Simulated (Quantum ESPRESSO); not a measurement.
# LiF (Griceite): electronic free energy of the static lattice less the lowest against volume, fitted and tested on a withheld row

System: LiF (Griceite), 1 Li and 1 F in the cell, space group Fm-3m. From the study “LiF (Griceite): mode Grüneisen parameters from a pressure series”.

Method: DFT LDA, scalar-relativistic, plane waves, PseudoDojo norm-conserving pseudopotentials (Quantum ESPRESSO 7.5). Settings shared by all rows: cutoff 92 Ry, 8×8×8 k-mesh, fixed occupations, SCF threshold 1.00e-12 Ry.

Each row is one run; the cell is scaled evenly and the fractional positions agree within 0.0002.

Computed values, one withheld (times on 4 MPI ranks of Arm Neoverse V1, shared host):

| volume (Å³/atom) | electronic free energy of the static lattice less the lowest (meV/atom) | time |
| --- | --- | --- |
| 6.3278 | 60.37 | 1.6 s |
| 6.4899 | 42.20 | 1.7 s |
| 6.6738 | 26.18 | 1.7 s |
| 6.8863 | 12.99 | 1.6 s |
| 7.1374 | 3.68 | 1.7 s |
| 7.4429 | 0.00 | 1.7 s |
| 7.8342 | ? | 2.6 s |

**Question.** Fit the rows given and predict the electronic free energy of the static lattice less the lowest at volume = 7.8342 Å³/atom.

**Law.** Energy against volume follows the Birch–Murnaghan form, which is a polynomial in the Eulerian strain: third order, a cubic in t = (V/6.8863)^(−2/3) − 1. In symbols, E = c0 + c1 t + c2 t² + c3 t³, with electronic free energy of the static lattice less the lowest in meV/atom.

**Fit.** Least squares on 6 rows gives c0 = 12.9886, c1 = 515.721, c2 = 5152.5 and c3 = 658.937.

| volume (Å³/atom) | t | computed | fit | computed − fit |
| --- | --- | --- | --- | --- |
| 6.3278 | 0.058008 | 60.37 | 60.371 | -0.001 |
| 6.4899 | 0.040316 | 42.20 | 42.198 | 0.002 |
| 6.6738 | 0.021116 | 26.18 | 26.182 | -0.002 |
| 6.8863 | 0 | 12.99 | 12.989 | 0.001 |
| 7.1374 | -0.023594 | 3.68 | 3.680 | 0.000 |
| 7.4429 | -0.050498 | 0.00 | 0.000 | 0.000 |

The slope vanishes at t = -0.05054, so the minimum lies at V = 6.8863 × (1 + t)^(−3/2) = 7.443 Å³/atom. There B = V d²E/dV² = (4/9)(1 + t)² (d²E/dt²) / V = 87.1 GPa.

**Prediction.** At volume = 7.8342 Å³/atom, t = -0.082384, so the law predicts 5.104 meV/atom. The computed value is 5.10 meV/atom, within one unit of its last digit of the prediction. The row lies beyond the fitted rows, so this is an extrapolation. The miss is of the size of the rounding of the printed values.

[Hosts, paths, dates, database ids (printed as entryN), source tags and the programs' standing remarks are cut or masked in the printed files.]
